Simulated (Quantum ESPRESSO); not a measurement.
**CdS (Greenockite): zone-centre phonons**

Which modes does CdS (Greenockite) have at the zone centre?

Program: Quantum ESPRESSO 7.5. Level of theory: DFT LDA, scalar-relativistic, plane waves, GBRV ultrasoft pseudopotentials. Results are calculated unless marked as measured.

The database entry behind the starting cell differs from later determinations by our own check (about 0.35 % long), so it need not match the best structure at ambient conditions.

## Step 1: Starting point

The structure is hexagonal, space group P6_3mc (No. 186). The conventional cell has a = 4.150 Å, b = 4.150 Å, c = 6.737 Å, α = 90.00°, β = 90.00°, γ = 120.00°. Nearest to Cd lie 4 S at 2.53 to 2.54 Å. Nearest to S lie 4 Cd at 2.53 to 2.54 Å. Farther neighbours and most contacts between anions are not listed.

## Step 2: A first look

Before anything dear is run, a loose run with smearing shows whether this is a metal and how far the cell is from rest.

probe.in

```
&control
   calculation = 'scf'
   prefix = 'x'
   outdir = './tmp'
   pseudo_dir = './pseudo'
   tprnfor = .true.
   tstress = .true.
   verbosity = 'high'
/
&system
   ibrav = 0
   nat = 4
   ntyp = 2
   ecutwfc = 50.0
   ecutrho = 400.0
   occupations = 'smearing'
   smearing = 'gaussian'
   degauss = 0.01
/
&electrons
   conv_thr = 1.0d-07
   mixing_beta = 0.7
   electron_maxstep = 100
/
ATOMIC_SPECIES
 Cd    112.4140  Cd.upf
 S      32.0600  S.upf
CELL_PARAMETERS angstrom
     4.150000000    0.000000000    0.000000000
    -2.075000000    3.594005430    0.000000000
     0.000000000    0.000000000    6.737000000
ATOMIC_POSITIONS crystal
 Cd     0.333333330   0.666666670   0.000000000
 Cd     0.666666670   0.333333330   0.500000000
 S      0.333333330   0.666666670   0.375000000
 S      0.666666670   0.333333330   0.875000000
K_POINTS automatic
 6 6 4 0 0 0
```

On the command line:

```bash
> OMP_NUM_THREADS=1 mpirun -n 4 pw.x -nk 4 -in probe.in > probe.out
```

The log of the run:

```text
[banners, grids, parts of the stress and lines that vanish by symmetry left out]
Program PWSCF v.7.5
     Message from routine setup:
     using ibrav=0 with symmetry is DISCOURAGED, use correct ibrav instead
[...]
kinetic-energy cutoff     =      50.0000  Ry
     charge density cutoff     =     400.0000  Ry
     scf convergence threshold =      1.0E-07
[...]
Exchange-correlation=  SLA  PZ   NOGX NOGC
                           (   1   1   0   0   0   0   0)
[...]
12 Sym. Ops. (no inversion) found ( 6 have fractional translation)
[...]
(     0          1          0      )
                  (     0          0          1      )
[...]
(  0.0000000  1.0000000  0.0000000 )
                  (  0.0000000  0.0000000  1.0000000 )
[...]
(     0         -1          0      )       (  0.0000000 )
[...]
( -0.8660254 -0.5000000  0.0000000 )
                  (  0.0000000  0.0000000  1.0000000 )
[...]
number of k points=    21  Gaussian smearing, width (Ry)=  0.0100
[...]
c_bands:  1 eigenvalues not converged
[...]
End of self-consistent calculation
[...]
the Fermi energy is     5.6333 ev
!    total energy              =    -277.39416977 Ry
[...]
convergence has been achieved in   7 iterations
[...]
atom    1 type  1   force =     0.00000000    0.00000000   -0.00238767
     atom    2 type  1   force =     0.00000000    0.00000000   -0.00238767
     atom    3 type  2   force =     0.00000000   -0.00000000    0.00238767
     atom    4 type  2   force =     0.00000000    0.00000000    0.00238767
[...]
Total force =     0.004775     Total SCF correction =     0.000010
[...]
total   stress  (Ry/bohr**3)                   (kbar)     P=      -31.59
[...]
XML data file, charge density, pseudopotentials, collected wavefunctions

   JOB DONE.
```

The job ended after 15 s (4 MPI ranks of Arm Neoverse V1, shared host; 60 s of CPU time).

This step gave:

```yaml
volume_per_atom: 25.12 Å³
pressure: -3.159 GPa
gap_on_the_k_mesh: 0.8779 eV
```

A gap of 0.88 eV opens on this mesh, so the crystal is taken as an insulator; the start stands at -3.2 GPa.

## Step 3: Relaxation

The relaxation runs at a cutoff a fifth above that of the response, since stress converges more slowly with the basis than frequencies do. Forces and stress are brought to rest with tight thresholds.

relax.in

```
&control
   calculation = 'vc-relax'
   prefix = 'x'
   outdir = './tmp'
   pseudo_dir = './pseudo'
   tprnfor = .true.
   tstress = .true.
   forc_conv_thr = 2.0d-05
   etot_conv_thr = 1.0d-07
   nstep = 40
/
&system
   ibrav = 0
   nat = 4
   ntyp = 2
   ecutwfc = 60
   ecutrho = 480.0
   occupations = 'fixed'
   nbnd = 20
/
&electrons
   conv_thr = 1.0d-11
   mixing_beta = 0.7
   electron_maxstep = 100
/
&ions
/
&cell
   press_conv_thr = 0.2
/
ATOMIC_SPECIES
 Cd    112.4140  Cd.upf
 S      32.0600  S.upf
CELL_PARAMETERS angstrom
     4.150000000    0.000000000    0.000000000
    -2.075000000    3.594005430    0.000000000
     0.000000000    0.000000000    6.737000000
ATOMIC_POSITIONS crystal
 Cd     0.333333330   0.666666670   0.000000000
 Cd     0.666666670   0.333333330   0.500000000
 S      0.333333330   0.666666670   0.375000000
 S      0.666666670   0.333333330   0.875000000
K_POINTS automatic
 9 9 4 0 0 0
```

On the command line:

```bash
> OMP_NUM_THREADS=1 mpirun -n 4 pw.x -nk 4 -in relax.in > relax.out
```

The log of the run:

```text
[banners, grids, parts of the stress and lines that vanish by symmetry left out]
[banner, memory and clock lines left out]
Program PWSCF v.7.5

[...]
kinetic-energy cutoff     =      60.0000  Ry
     charge density cutoff     =     480.0000  Ry
     scf convergence threshold =      1.0E-11
[...]
energy convergence thresh.=      1.0E-07
     force convergence thresh. =      2.0E-05
     press convergence thresh. =      2.0E-01
     Exchange-correlation=  SLA  PZ   NOGX NOGC
                           (   1   1   0   0   0   0   0)
[...]
12 Sym. Ops. (no inversion) found ( 6 have fractional translation)
[...]
number of k points=    36
[...]
c_bands:  1 eigenvalues not converged
     c_bands:  2 eigenvalues not converged
[...]
End of self-consistent calculation
[...]
highest occupied, lowest unoccupied level (ev):     5.1846    6.0648
!    total energy              =    -277.40257953 Ry
[...]
convergence has been achieved in  14 iterations
[...]
atom    1 type  1   force =     0.00000000    0.00000000   -0.00244861
     atom    2 type  1   force =    -0.00000000   -0.00000000   -0.00244861
     atom    3 type  2   force =    -0.00000000   -0.00000000    0.00244861
     atom    4 type  2   force =     0.00000000    0.00000000    0.00244861
     Total force =     0.004897     Total SCF correction =     0.000000
[...]
total   stress  (Ry/bohr**3)                   (kbar)     P=      -34.63
[...]
number of bfgs steps    =   0
[...]
CELL_PARAMETERS (angstrom)
[...]
ATOMIC_POSITIONS (crystal)
Cd               0.3333333300        0.6666666700       -0.0001923334
Cd               0.6666666700        0.3333333300        0.4998076666
S                0.3333333300        0.6666666700        0.3751923334
S                0.6666666700        0.3333333300        0.8751923334
[...]
New effective cutoffs (rho, wfc):  485.78   60.75
[...]
End of self-consistent calculation
[...]
highest occupied, lowest unoccupied level (ev):     5.4131    6.3324
!    total energy              =    -277.40499694 Ry
[...]
convergence has been achieved in   9 iterations
[...]
atom    1 type  1   force =    -0.00000000   -0.00000000   -0.00177873
     atom    2 type  1   force =     0.00000000    0.00000000   -0.00177873
     atom    3 type  2   force =    -0.00000000   -0.00000000    0.00177873
     atom    4 type  2   force =     0.00000000    0.00000000    0.00177873
[...]
!    total energy              =    -277.40706315 Ry
[...]
convergence has been achieved in   7 iterations
[...]
Total force =     0.000098     Total SCF correction =     0.000001
[...]
total   stress  (Ry/bohr**3)                   (kbar)     P=       -0.01
[...]
number of bfgs steps    =   4
[...]
small trust_radius: resetting bfgs history
[...]
CELL_PARAMETERS (angstrom)
[...]
ATOMIC_POSITIONS (crystal)
[...]
New effective cutoffs (rho, wfc):  498.53   62.35
[...]
End of self-consistent calculation
[...]
highest occupied, lowest unoccupied level (ev):     5.9020    6.8997
!    total energy              =    -277.40706317 Ry
[...]
convergence has been achieved in   7 iterations
[...]
atom    1 type  1   force =     0.00000000    0.00000000    0.00004119
     atom    2 type  1   force =     0.00000000    0.00000000    0.00004119
     atom    3 type  2   force =    -0.00000000   -0.00000000   -0.00004119
     atom    4 type  2   force =    -0.00000000   -0.00000000   -0.00004119
     Total force =     0.000082     Total SCF correction =     0.000001
[...]
total   stress  (Ry/bohr**3)                   (kbar)     P=       -0.01
[...]
number of bfgs steps    =   5
[...]
WARNING: bfgs curvature condition failed, Theta= 0.894
     Message from routine bfgs :: compute_trust_radius:
[...]
small trust_radius: resetting bfgs history
[...]
CELL_PARAMETERS (angstrom)
[...]
ATOMIC_POSITIONS (crystal)
[...]
New effective cutoffs (rho, wfc):  498.53   62.35
[...]
End of self-consistent calculation
[...]
highest occupied, lowest unoccupied level (ev):     5.9020    6.8997
!    total energy              =    -277.40706317 Ry
[...]
convergence has been achieved in   6 iterations
[...]
atom    1 type  1   force =    -0.00000000   -0.00000000    0.00003772
     atom    2 type  1   force =     0.00000000    0.00000000    0.00003772
     atom    3 type  2   force =    -0.00000000   -0.00000000   -0.00003772
     atom    4 type  2   force =     0.00000000    0.00000000   -0.00003772
     Total force =     0.000075     Total SCF correction =     0.000002
[...]
total   stress  (Ry/bohr**3)                   (kbar)     P=       -0.00
[...]
Message from routine bfgs:
[...]
bfgs failed after   7 scf cycles and   6 bfgs steps, convergence not achieved
[...]
End of BFGS Geometry Optimization
     Final enthalpy           =    -277.4070631749 Ry
     File ./tmp/x.bfgs deleted, as requested
[...]
CELL_PARAMETERS (angstrom)
[...]
ATOMIC_POSITIONS (crystal)
[...]
S                0.3333333300        0.6666666700        0.3755882053
S                0.6666666700        0.3333333300        0.8755882053
[...]
XML data file, charge density, pseudopotentials, collected wavefunctions
```

Elapsed: 3.4 min, on 4 MPI ranks.

The run stopped without converging: the BFGS search stopped short of its thresholds.

Forces and stress had fallen to the noise beside the minimum, so the last cell was taken on.

Over 7 steps the volume went from 25.12 to 23.79 Å³ an atom and the energy fell by 15.3 meV an atom.

## Step 4: Ground state

The response is built on this ground state, so it is converged far tighter than an energy would need. With a gap, occupations are fixed, which also allows the response to an electric field.

scf.in

```
&control
   calculation = 'scf'
   prefix = 'x'
   outdir = './tmp'
   pseudo_dir = './pseudo'
   tprnfor = .true.
   tstress = .true.
/
&system
   ibrav = 0
   nat = 4
   ntyp = 2
   ecutwfc = 50.0
   ecutrho = 400.0
   occupations = 'fixed'
   nbnd = 20
/
&electrons
   conv_thr = 1.0d-12
   mixing_beta = 0.7
   electron_maxstep = 100
/
ATOMIC_SPECIES
 Cd    112.4140  Cd.upf
 S      32.0600  S.upf
CELL_PARAMETERS angstrom
     4.070990630    0.000000000    0.000000000
    -2.035495315    3.525581304    0.000000000
     0.000000000    0.000000000    6.631332077
ATOMIC_POSITIONS crystal
 Cd     0.333333333   0.666666667  -0.000588205
 Cd     0.666666667   0.333333333   0.499411795
 S      0.333333333   0.666666667   0.375588205
 S      0.666666667   0.333333333   0.875588205
K_POINTS automatic
 9 9 4 0 0 0
```

On the command line:

```bash
> OMP_NUM_THREADS=1 mpirun -n 4 pw.x -nk 4 -in scf.in > scf.out
```

The log of the run:

```text
[banners, grids, parts of the stress and lines that vanish by symmetry left out]
[banner, memory and clock lines left out]
Program PWSCF v.7.5

[...]
kinetic-energy cutoff     =      50.0000  Ry
     charge density cutoff     =     400.0000  Ry
     scf convergence threshold =      1.0E-12
[...]
Exchange-correlation=  SLA  PZ   NOGX NOGC
                           (   1   1   0   0   0   0   0)
[...]
12 Sym. Ops. (no inversion) found ( 6 have fractional translation)
[...]
number of k points=    36
[...]
End of self-consistent calculation
[...]
highest occupied, lowest unoccupied level (ev):     5.9025    6.8991
!    total energy              =    -277.39737019 Ry
[...]
convergence has been achieved in  13 iterations
[...]
atom    1 type  1   force =    -0.00000000   -0.00000000    0.00003605
     atom    2 type  1   force =     0.00000000    0.00000000    0.00003605
     atom    3 type  2   force =     0.00000000    0.00000000   -0.00003605
     atom    4 type  2   force =     0.00000000    0.00000000   -0.00003605
     Total force =     0.000072     Total SCF correction =     0.000001
[...]
total   stress  (Ry/bohr**3)                   (kbar)     P=        1.61
[...]
XML data file, charge density, pseudopotentials, collected wavefunctions
```

Elapsed: 36 s, on 4 MPI ranks.

Numbers from this step:

```
volume per atom   : 23.79 Å³
pressure          : 0.1607 GPa
gap on the k-mesh : 0.9966 eV
```

The cell stands at 0.16 GPa, close enough for phonons.

(Part 1 of 3 ends here.)

[Host names and launcher messages were left out of these logs when they were recorded.]

[Logs are printed without paths, hosts, clocks, repeated set-up lines and the standing remarks that a program may print on its own settings, such as how far it seeks lower states.]

[Hosts, paths, dates, database ids (printed as entryN), source tags and the programs' standing remarks are cut or masked in the printed files.]
